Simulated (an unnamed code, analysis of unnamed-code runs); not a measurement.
# B_Al in AlN (P6_3mc), charge +1, part 2 of 3

Wanted: the geometry of B_Al at charge +1 in AlN (P6_3mc), and the states that it brings. We take a cell of 72 host atoms with 1 Al taken out and 1 B put in.

unnamed code; plane-wave PAW DFT, PBE; relaxation and single points of a defect supercell at fixed charge in a uniform background.

So far: The starting structure; Geometry, PBE.

### Step 2. Geometry, PBE (continued)

Level of this step: plane-wave PAW DFT, PBE; relaxation of all atoms of a defect supercell at fixed charge in a uniform background; PAW set soft_1 (unnamed code).

The steps of the relaxation:

```csv
step,energy less that of the first step (eV),largest force component (eV/Å)
1,0.0000,3.2927
2,-2.3136,1.6890
3,-3.1303,1.0705
4,-3.1776,0.1639
5,-3.1799,0.0326
6,-3.1803,0.0028
```

The atoms that moved most (Å, from the sites as typed, ahead of the random displacement, the mean shift of all atoms taken out):

```csv
atom,dx,dy,dz,length
N35,-0.180,0.104,0.085,0.225
N11,0.180,0.104,0.085,0.225
N43,0.000,-0.208,0.085,0.225
N40,0.000,0.000,-0.213,0.213
Al37,-0.018,0.010,-0.073,0.076
Al13,0.018,0.010,-0.073,0.076
Al45,0.000,-0.021,-0.073,0.076
Al41,0.000,-0.043,0.032,0.054
```

The largest force component ends at 0.0028 eV/Å, within the tolerance of 0.01 eV/Å. The energy fell by 3.18 eV, counted from the randomly displaced start.

Neighbours of B34 at the end:

```csv
atom,distance (Å)
N40,1.681
N11,1.684
N43,1.684
N35,1.684
Al13,3.004
Al45,3.004
Al37,3.004
Al41,3.057
Al9,3.057
Al33,3.057
Al10,3.090
Al42,3.090
Al66,3.090
Al2,3.090
Al58,3.090
Al26,3.090
```

### Step 3. Single point on the relaxed structure

Defect states can disperse in a cell of this size, so the energy is taken again at a 2×2×2 shifted mesh, on the relaxed structure. This run also reports how far each state near the gap is spread, and the spin density at the nuclei.

The sampling is now a 2×2×2 shifted mesh.

Input file qp1_M1.point/input.yaml:

```yaml
crystal:
  checkpoint: "../qp1_M1.relax_smeared.run"
  host: checkpoint
total_charge: 1
basis:
  ecutwfc: 420
  xc_grid: 2
hamiltonian:
  xc: pbe
  pseudopotentials: { kind: paw, paw: { folder: soft_1 } }
kpoints:
  mp_grid: { grid: [2, 2, 2], shift: [0.5, 0.5, 0.5] }
magnetization:
  spin_polarized: true
  initial_magnetization: 1
  spin_locking: { lock_magnetization: hard }
scf:
  occupations: { method: fermi_dirac, width: 0.01 }
  max_iter: 80
output:
  forces: true
  eigenvalues: true
  charged_corrections:
    epsilon: [4.49, 4.49, 4.72]
    static_epsilon: [8.15, 8.15, 9.65]
    defect_position: [0.444444, 0.555556, 0.499618]
  eigenstates: { localisation: true }
  populations: true
  efg: {}
  band_densities: [{ bands: [v1, v1] }, { bands: [c1, c1] }]
  write_density: true
  write_potential: true
  volumetric_format: npy
  elf: true
checkpoint:
  read: "../qp1_M1.relax_smeared.run"
  write: "../qp1_M1.point.run"
  compress: false
  write_wavefunctions: false
  write_every: 100000
```

Launch:

```console
dft run input.yaml --threads 4 --pin off --max-ram 7536MiB --backend cpu --events-out ev --progress --plain --runs-dir out
```

Numbers of over 12 decimals in the logs are rounded to 6 here.

Log:

```text
[...]
Warning: the atoms were moved onto the symmetric positions of the space group found under crystal.symmetry.tolerance 1.0e-5 (fractional; [...]
Warning: crystal.symmetry: narrowed to the stabiliser of the k-point mesh — unitary ops 6 → 2; [...]
Warning: checkpoint.read: the run can stay near the saved state's solution: 9 site(s) moved relative to the saved geometry (max |Δs| = 1.664e-6 fractional); [...]
crystal.checkpoint: the structure is that of <dir>, a `relax` run, at its step 6: its result, under pbe at a charge of 1 e; 72 atoms read, 0 with a starting moment; crystal.structure_sha256 for this input is
[...]
Crystal: 72 atoms, lattice volume = 766.132 Å³
Basis set: ecut = 420 eV, 14913 PW (Γ), exchange–correlation on 128×128×144 points (8 copies of the dense FFT grid, shifted against one another)
Bands: 216, of which v1, the nominal top of the filled ones, is band 144 counted from 1 (143 counted from 0)
Symmetry: 2 space group operations
k-points: 3 of 8 (time reversal used)
[...]
Starting moments: Σ|m| = 1 μB on 72 of 72 sites; this step starts from the density that it was given
[...]
iter 1 solved again at ethr=4.05e-5 eV; its pass at ethr=3.10e-3 eV (dr2=1.16e-1 eV) is discarded
[...]
SCF iter  10: F=-32896.117978 eV  HF=-32896.117978 eV  |F-HF|=1.46e-11  |Δ(HF+E_count)|=   7.28e-9  Δρ=1.58e-7 (↑1.35e-7 ↓1.58e-7)  dr2=6.38e-10  dr2_m=6.16e-12  M=1.000 μB ∫|m|=1.087 μB  ethr=2.11e-11  ⟨swp⟩=6.3  Hψ=5256  notcnv=0
SCF 1 converged in 10 iterations: F = -32896.117978 eV  dr2 = 6.38e-10
[...]
SCF converged after 10 iterations
[...]
Magnetization: 1.0000 μB (144.0000 up, 143.0000 down)
Absolute magnetization: 1.0884 μB (∫|ρ↑−ρ↓|, with the PAW one-centre terms)
[...]
Per-site moments (μB) at R_I (Å): [(0.000265458, 0.783832), (0.000279545, 0.778945), (0.016764, 0.778945), [... 69 left out ...]
Free energy (F): -32896.117978 eV
[...]
Internal energy: -32896.116838 eV  (E = F + TS)
E sigma→0 (E₀):  -32896.117408 eV
Entropy (-TS):   -0.001140 eV (-0.016 meV/atom)
Fermi energy:    6.692592 (↑ 9.059595, ↓ 6.670189) eV
[...]
--- Forces (eV/Å), atoms counted from 1 ---
  atom   1  Al    -0.00208577    -0.01505106     0.08945113
  atom   2  Al    -0.02523315    -0.02058260     0.09368337
  [... 6 atoms left out ...]
  atom   9  Al    -0.01583979    -0.01756084     0.08275752
  [... 1 atom left out ...]
  atom  11  N      0.05026451     0.02498186    -0.13766134
  [... 1 atom left out ...]
  atom  13  Al    -0.00128256    -0.01433963     0.12997714
  [... 20 atoms left out ...]
  atom  34  B     -0.01808009     0.01043854     0.15740940
  atom  35  N     -0.04583329     0.02646186    -0.13473375
  [... 1 atom left out ...]
  atom  37  Al     0.00703252    -0.00406023     0.12886877
  [... 2 atoms left out ...]
  atom  40  N      0.00239754    -0.00138422    -0.06920421
  atom  41  Al     0.00728823     0.02249808     0.08275752
  [... 1 atom left out ...]
  atom  43  N      0.00349733    -0.05602127    -0.13766134
  [... 1 atom left out ...]
  atom  45  Al     0.01177720     0.00828055     0.12997714
  [... 27 atoms left out ...]
  max |Σ_I F_I| component: 5.72e-5 eV/Å
--- PAW observables at the nuclei: V_zz in 10²¹ V/m², potentials from the cell's mean, atoms counted from 1 ---
  [... 16 lines on atoms farther from the defect left out ...]
  atom   9  Al V_zz =    +1.011252   η = 0.6562   by run symmetry: allowed
            electrostatic potential = -1230.688056 V   contact ρ = 10126.459916 e/Å³   contact ρ_s (e/Å³): all electrons -0.038458, valence -0.039600
  [... 2 lines on atoms farther from the defect left out ...]
  atom  11  N  V_zz =    +2.799445   η = 0.3430   by run symmetry: allowed
[...]
atom  13  Al V_zz =    +1.152853   η = 0.5671   by run symmetry: allowed
[...]
atom  34  B  V_zz =    +0.008995   η = 0.8614   by run symmetry: allowed
[...]
atom  35  N  V_zz =    +2.839351   η = 0.3699   by run symmetry: allowed
[...]
atom  37  Al V_zz =    +1.158139   η = 0.5651   by run symmetry: allowed
[...]
atom  40  N  V_zz =    +3.403036   η = 0.0298   by run symmetry: allowed
[...]
atom  41  Al V_zz =    +1.011252   η = 0.6562   by run symmetry: allowed
[...]
atom  43  N  V_zz =    +2.799445   η = 0.3430   by run symmetry: allowed
[...]
atom  45  Al V_zz =    +1.152853   η = 0.5671   by run symmetry: allowed
[...]
F Makov-Payne    = n/a  (the rows are of the electrons' constant alone; dft place-levels tells what screens the charge)
[...]
--- Band table (eV; the first three rows and the last of 6) ---
[...]
[... further k-points left out ...]
--- Löwdin populations: 72 sites ---
  site symbol       q [e]    m [muB]
     0     Al      1.9198    -0.0023
     1     Al      1.9238    -0.0030
  [... 6 atoms left out ...]
     8     Al      1.9280    -0.0030
  [... 1 atom left out ...]
    10      N      5.7865     0.0470
  [... 1 atom left out ...]
    12     Al      1.9189    -0.0025
  [... 20 atoms left out ...]
    33      B      2.6679    -0.0053
    34      N      5.7860     0.0488
  [... 1 atom left out ...]
    36     Al      1.9189    -0.0027
  [... 2 atoms left out ...]
    39      N      5.8077     0.0407
    40     Al      1.9280    -0.0030
  [... 1 atom left out ...]
    42      N      5.7865     0.0470
  [... 1 atom left out ...]
    44     Al      1.9189    -0.0025
  [... 27 atoms left out ...]
  spilling = 0.007381 (of n_electrons = 287.000000)
--- Band densities, each state counted as filled ---
  window                                       electrons  max residual (eV)  cut levels
  bands: [v1, v1]                    1.000000 + 1.000000             7.2e-7           0
  bands: [c1, c1]                    1.000000 + 1.000000             1.3e-4           0
```

Wall time 80 s (4 threads of Arm Neoverse V2, shared host); peak memory 3.4 GiB.

Reading the cycles: dr2 is the Hartree energy of the density residual (eV), the measure of convergence; HF is the Harris–Foulkes estimate of the energy, which meets the free energy F at convergence.

Under PBE at a 2×2×2 shifted mesh the largest force component on this structure is 0.16 eV/Å, so it isn't at rest in these settings.

States next to the filling edge at the first k-point, on the run's own zero (eigenstates.tsv). The participation number counts the atoms that a state is spread over, of 72; bands count from 0.

```csv
spin,band,energy (eV),occupation,participation,largest share on,share
down,137,6.271,1.00,39.0,N43,0.06
down,138,6.319,1.00,39.5,N40,0.07
down,139,6.353,1.00,38.7,N35,0.07
down,140,6.515,1.00,43.8,N43,0.04
down,141,6.575,1.00,37.4,N35,0.05
down,142,6.592,1.00,32.7,N43,0.07
down,143,6.709,0.02,43.9,N35,0.04
down,144,11.881,0.00,48.3,N35,0.04
down,145,12.019,0.00,64.0,Al41,0.03
down,146,12.091,0.00,65.6,Al30,0.02
down,147,12.366,0.00,64.0,Al41,0.03
up,138,6.294,1.00,40.2,N40,0.07
up,139,6.328,1.00,39.3,N35,0.06
up,140,6.489,1.00,43.9,N19,0.04
up,141,6.521,1.00,39.1,N35,0.05
up,142,6.529,1.00,34.8,N43,0.06
up,143,6.649,1.00,45.4,N11,0.04
up,144,11.872,0.00,48.0,N35,0.04
up,145,12.013,0.00,64.0,Al41,0.03
up,146,12.086,0.00,66.0,Al30,0.02
up,147,12.357,0.00,63.3,Al41,0.03
up,148,12.369,0.00,62.6,Al50,0.03
```

Under PBE at the first k-point of a 2×2×2 shifted mesh, the highest filled state is spin up, spread over 45 of 72 atoms, and the lowest empty one, 0.06 eV above it, is spin down, spread over 44 of 72 atoms.

Valence electrons by atom (Löwdin), nearest atoms first, with the excess over far atoms of the same element, which can also hold differences between inequivalent host sites (the log counts sites from 0):

```csv
atom,distance from the centre (Å),electrons,excess
B34,0.02,2.668,-
N43,1.68,5.787,-0.206
N11,1.68,5.787,-0.206
N35,1.68,5.786,-0.206
N40,1.70,5.808,-0.185
Al45,3.01,1.919,-0.001
Al13,3.02,1.919,-0.001
Al37,3.02,1.919,-0.001
```

The atoms' spheres hold 0.77 of the 1 μB, none over 0.04 μB.

Contact couplings A = (2/3) μ0 ge μB gN μN ρs / (2S h), for each element's most abundant magnetic isotope:

```csv
atom,isotope,distance from the centre (Å),contact spin density (e/Å³),A (MHz)
Al33,27Al,3.05,-0.0400,-6.9
Al9,27Al,3.04,-0.0385,-6.6
Al41,27Al,3.04,-0.0385,-6.6
Al58,27Al,3.09,-0.0342,-5.9
Al26,27Al,3.09,-0.0342,-5.9
Al10,27Al,3.09,-0.0336,-5.8
Al42,27Al,3.09,-0.0336,-5.8
Al38,27Al,4.99,-0.0334,-5.8
Al37,27Al,3.02,-0.0330,-5.7
Al2,27Al,3.09,-0.0328,-5.7
```

Spin density in the ac plane at fractional y = 0.556, through the centre, with atoms of Al and N and B within 0.45 Å of it.

Ten even steps from '_' (-0.001 e/Å³) to '@' (0.051 e/Å³), each cell a mean:
```
____________________________________________________
____________________________________________________
____________________________________________________
____________________________________________________
____________________________________________________
__..::::..____________....____________..::..________
__..++++::__________::++==..__________--**--..______
__..==++::__________::++--..__________--++::________
__..--==..__________--@@##::__________::++::________
____....____________..----..__________......________
____________________________________________________
____________________________________________________
____________________________________________________
____________________________________________________
____________________________________________________
____________________________________________________
____________________________________________________
____..::..__________..--::..__________..::..________
__..--++::__________::%%**..__________--++::________
__..--==..__________..**==..__________::==::________
__..----..__________::##++..__________::==::________
____....____________..::::______________..__________
____________________________________________________
____________________________________________________
```
Columns run along a (9.4 Å), rows up along c (10.0 Å). Atoms in or near the plane, at fractional coordinates: Al at (0.12, 0.50), N at (0.11, 0.19), Al at (0.11, 0.00), N at (0.11, 0.69), B at (0.44, 0.50), N at (0.44, 0.19), Al at (0.44, 0.00), N at (0.44, 0.67), Al at (0.77, 0.50), N at (0.78, 0.19), Al at (0.78, 0.00), N at (0.78, 0.69).

Electrostatic potential energy in the ac plane at fractional y = 0.556, through the centre, with atoms of Al and N and B within 0.45 Å of it. With pseudopotentials it is smooth inside the atoms' cores, unlike the true potential.

Ten even steps from '0' (-36 eV) to '9' (11 eV), each cell a mean:
```
76897799977986799868976899
97666899986667899976668999
99889999998889999998889999
99999999999999999999999999
99999988899999988999999888
88778877789999877898689877
85104877786347877872027877
95002888882004988971017989
98437999994016999995359999
98778999998679999987789999
86676799996347999866767999
76998689982004899868986899
86897699984016899868976899
97666899998678999976668999
99888999999999999998889999
99999999999999999999999999
99999987899999888899999888
88768876788778876887689877
86103887784116877872027877
95002898982005999971017989
98547999996347999996369999
98778999998778999987779999
86676799976766899876767999
76997699967996799868986899
```
Columns run along a (9.4 Å; values clipped at the 3rd and 97th percentile), rows up along c (10.0 Å). Atoms in or near the plane, at fractional coordinates: Al at (0.12, 0.50), N at (0.11, 0.19), Al at (0.11, 0.00), N at (0.11, 0.69), B at (0.44, 0.50), N at (0.44, 0.19), Al at (0.44, 0.00), N at (0.44, 0.67), Al at (0.77, 0.50), N at (0.78, 0.19), Al at (0.78, 0.00), N at (0.78, 0.69).

ELF in the ac plane at fractional y = 0.556, through the centre, with atoms of Al and N and B within 0.45 Å of it. It is the smooth field of the valence electrons, not physical close to the nuclei.

Ten even steps from '0' (0.03) to '9' (0.86), each cell a mean:
```
83001788871003788850005888
74002688862004788751015777
42001466642013566531013566
11000134320001244210001233
23443211111111111134443211
68888731256666511588888512
89658952599789832797479723
88428952598249832796169623
68999731378568621489998411
36998410148997200258985200
12232222125664212212322222
51010476663004667620103566
73001798885127888850005888
74102688764235788851025788
42101367631112467521013566
10000134310000244210001233
23454311123333211234543111
68888841378888621588888512
89648952599569832797489723
89438851588248832696279623
68999731379888611489898411
26998410148997300258985100
11222122112332112112221222
51010366630101566520102666
```
Columns run along a (9.4 Å), rows up along c (10.0 Å). Atoms in or near the plane, at fractional coordinates: Al at (0.12, 0.50), N at (0.11, 0.19), Al at (0.11, 0.00), N at (0.11, 0.69), B at (0.44, 0.50), N at (0.44, 0.19), Al at (0.44, 0.00), N at (0.44, 0.67), Al at (0.77, 0.50), N at (0.78, 0.19), Al at (0.78, 0.00), N at (0.78, 0.69).

(Part 2 of 3 ends here.)

[Logs are printed without paths, hosts, clocks, repeated set-up lines and the standing remarks that a program may print on its own settings, such as how far it seeks lower states.]

[Hosts, paths, dates, database ids (printed as entryN), source tags and the programs' standing remarks are cut or masked in the printed files.]

[A defect's name tells the site on which it was built; relaxed atoms can leave that site.]

[For some hosts the program warned that the k-mesh of the response run may be too coarse for force constants and the static dielectric constant; such warnings are not shown here.]
